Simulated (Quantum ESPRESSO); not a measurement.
## Fixed-spin-moment curve of MnRh

Wanted: E(M) for MnRh from a parallel start.

Calculated with Quantum ESPRESSO 7.5; PBE; plane waves with GBRV 1.5 PBE potentials, no spin-orbit coupling.

Most raw output is cut from this account.

## (1) Starting point

Symmetry: P4/mmm, No. 123, tetragonal system. Conventional cell: a = 2.779 Å, b = 2.779 Å, c = 3.560 Å, α = 90.00°, β = 90.00°, γ = 90.00°. Mn has 8 Rh at 2.65 Å and 4 Mn at 2.78 Å nearest. Rh has 8 Mn at 2.65 Å and 4 Rh at 2.78 Å nearest. Farther neighbours are not listed.

The cell comes from the Crystallography Open Database.

The settings of this session are cheaper than careful work needs (see the inputs), so it shows what such settings give, not the properties of the crystal.

## (2) No moment imposed

Input file pw.in:

```
&CONTROL
  calculation = 'scf'
  prefix = 'pwscf'
  outdir = './tmp'
  pseudo_dir = './pseudo'
  disk_io = 'nowf'
/
&SYSTEM
  ibrav = 0
  nat = 2
  ntyp = 2
  ecutwfc = 24
  ecutrho = 168
  nbnd = 24
  occupations = 'smearing'
  smearing = 'gaussian'
  degauss = 0.00999582
  nspin = 2
  starting_magnetization(1) = 0.2333
  starting_magnetization(2) = 0
/
&ELECTRONS
  conv_thr = 4d-09
  electron_maxstep = 150
  mixing_beta = 0.3
/
ATOMIC_SPECIES
Mn     54.9380 mn_pbe_v1.5.uspp.F.UPF
Rh    102.9055 rh_pbe_v1.4.uspp.F.UPF
CELL_PARAMETERS bohr
   5.2514159583    0.0000000000    0.0000000000
   0.0000000000    5.2514159583    0.0000000000
   0.0000000000    0.0000000000    6.7274250037
ATOMIC_POSITIONS crystal
Mn      0.0000000000    0.0000000000    0.0000000000
Rh      0.5000000000    0.5000000000    0.5000000000
K_POINTS automatic
10 10 10 0 0 0
```

The run is started by

```sh
OMP_NUM_THREADS=1 mpirun -n 2 pw.x -nk 2 -in pw.in > pw.out
```

Elapsed: 19 s, on 2 MPI ranks of Intel Xeon Platinum 8488C (Sapphire Rapids), shared host; peak memory 0.18 GiB; 37 s of CPU time.

Spin moment in the atom's sphere by atom:

| atom | spin moment in the atom's sphere (μB) |
| --- | --- |
| Mn1 | 3.38 |
| Rh2 | 0.08 |

Numbers from this step:

```
smearing term TS       : 0.02516 eV
magnetization          : 3.547 μB
absolute magnetization : 3.704 μB
final state            : ferromagnetic
```

## (3) Moment fixed at 0 μB

The two spin channels are filled to separate Fermi energies, so that the total moment meets the target. Half of the up one less the down one is the slope dE/dM.

Edit pw.in of step 2 so:

```diff
@@ -18,4 +18,5 @@
   nspin = 2
-  starting_magnetization(1) = 0.2333
+  starting_magnetization(1) = 0.0117
   starting_magnetization(2) = 0
+  tot_magnetization = 0
 /
```

Elapsed: 33 s, on 2 MPI ranks; peak memory 0.18 GiB; 66 s of CPU time.

Read from the output:

```yaml
magnetization: 0 μB
absolute_magnetization: 0 μB
half_the_difference_of_the_two_fermi_energies: -0.4 meV
largest_moment: 0 μB
```

## (4) Moment fixed at 0.798 μB

Edit pw.in of step 3 so:

```diff
@@ -13,3 +13,3 @@
   ecutrho = 168
-  nbnd = 24
+  nbnd = 25
   occupations = 'smearing'
@@ -18,5 +18,5 @@
   nspin = 2
-  starting_magnetization(1) = 0.0117
+  starting_magnetization(1) = 0.0532
   starting_magnetization(2) = 0
-  tot_magnetization = 0
+  tot_magnetization = 0.798
 /
```

Wall time 24 s (2 MPI ranks); peak memory 0.19 GiB.

Spin moment in the atom's sphere by atom:

| atom | spin moment in the atom's sphere (μB) |
| --- | --- |
| Mn1 | 1.08 |
| Rh2 | -0.27 |

Read from the output:

```
magnetization                                 : 0.798 μB
absolute magnetization                        : 1.419 μB
half the difference of the two Fermi energies : -216.8 meV
```

## (5) Moment fixed at 1.596 μB

Edit pw.in of step 4 so:

```diff
@@ -18,5 +18,5 @@
   nspin = 2
-  starting_magnetization(1) = 0.0532
+  starting_magnetization(1) = 0.1064
   starting_magnetization(2) = 0
-  tot_magnetization = 0.798
+  tot_magnetization = 1.596
 /
```

The job ended after 20 s (2 MPI ranks; peak memory 0.19 GiB).

Numbers from this step:

```yaml
magnetization: 1.596 μB
absolute_magnetization: 2.219 μB
half_the_difference_of_the_two_fermi_energies: -191.3 meV
largest_moment: 1.860 μB
```

## (6) An input with a fault

As a test, an input with a fault in it is run.

Input file pw.in:

```
&CONTROL
  calculation = 'scf'
  prefix = 'pwscf'
  outdir = './tmp'
  pseudo_dir = './pseudo'
  disk_io = 'nowf'
/
&SYSTEM
  ibrav = 0
  nat = 2
  ntyp = 2
  ecutwfc = 24
  ecutrho = 168
  nbnd = 24
  occupations = 'smearing'
  smearing = 'gaussian'
  nspin = 2
  starting_magnetization(1) = 0.2333
  starting_magnetization(2) = 0
/
&ELECTRONS
  conv_thr = 4d-09
  electron_maxstep = 75
  mixing_beta = 0.3
/
ATOMIC_SPECIES
Mn     54.9380 mn_pbe_v1.5.uspp.F.UPF
Rh    102.9055 rh_pbe_v1.4.uspp.F.UPF
CELL_PARAMETERS angstrom
   2.7789296501    0.0000000000    0.0000000000
   0.0000000000    2.7789296501    0.0000000000
   0.0000000000    0.0000000000    3.5600000000
ATOMIC_POSITIONS crystal
Mn      0.0000000000    0.0000000000    0.0000000000
Rh      0.5000000000    0.5000000000    0.5000000000
K_POINTS automatic
10 10 10 0 0 0
```

It took 0.64 s on 2 MPI ranks; peak memory 0.05 GiB.

The program refused the input before any cycle.

The program's message: “set_occupations (1): smearing requires a value for gaussian broadening (degauss)”

The fault put into the input: smearing without a width.

## (7) All moments

The runs not shown differ in the target, the start and the number of states alone. The point at 3.55 μB is the free run, entered with slope zero.

Energy over the lowest against total spin moment:

| total spin moment (μB a cell) | energy over the lowest (meV a cell) |
| --- | --- |
| 0.00 | 670 |
| 0.80 | 543 |
| 1.60 | 375 |
| 2.40 | 187 |
| 3.19 | 22.0 |
| 3.55 | 0 |
| 3.99 | 25.1 |
| 4.79 | 205 |

dE/dM against total spin moment:

| total spin moment (μB a cell) | dE/dM (meV/μB) |
| --- | --- |
| 0.00 | -0.434 |
| 0.80 | -217 |
| 1.60 | -191 |
| 2.40 | -271 |
| 3.19 | -120 |
| 3.55 | 0 |
| 3.99 | 107 |
| 4.79 | 357 |

Largest site moment against total spin moment:

| total spin moment (μB a cell) | largest site moment (μB) |
| --- | --- |
| 0.00 | 2.6e-5 |
| 0.80 | 1.08 |
| 1.60 | 1.86 |
| 2.40 | 2.66 |
| 3.19 | 3.20 |
| 3.55 | 3.38 |
| 3.99 | 3.55 |
| 4.79 | 3.77 |

## (8) Summary of results

| Property | Result |
| --- | --- |
| moment of the free run | 3.55 μB a cell |
| energy at zero total moment | 670 meV a cell over the lowest |
| ΔE/ΔM² from the lowest point to 3.99 and to 3.19 μB | 127 and 175 meV/μB² |

In words: At zero total moment the site moments vanish, so the 670 meV a cell is the energy of forming them. The points show one minimum alone. The cell holds one seeded atom, so opposed orders, which may lie lower, cannot form in it. The smearing is not Fermi–Dirac, so its width is no temperature. The cutoff lies under the 40 Ry that these files are usually run at.

[Logs and program files are shortened in this print: banners, set-up blocks, solver, clock and traceback lines can be left out without a mark of their own.]

[Logs are printed without paths, hosts, clocks, repeated set-up lines and the standing remarks that a program may print on its own settings, such as how far it seeks lower states.]

[Hosts, paths, dates, database ids (printed as entryN), source tags and the programs' standing remarks are cut or masked in the printed files.]

[Where a cell is said to come from a database of computed structures, the database is the Materials Project.]
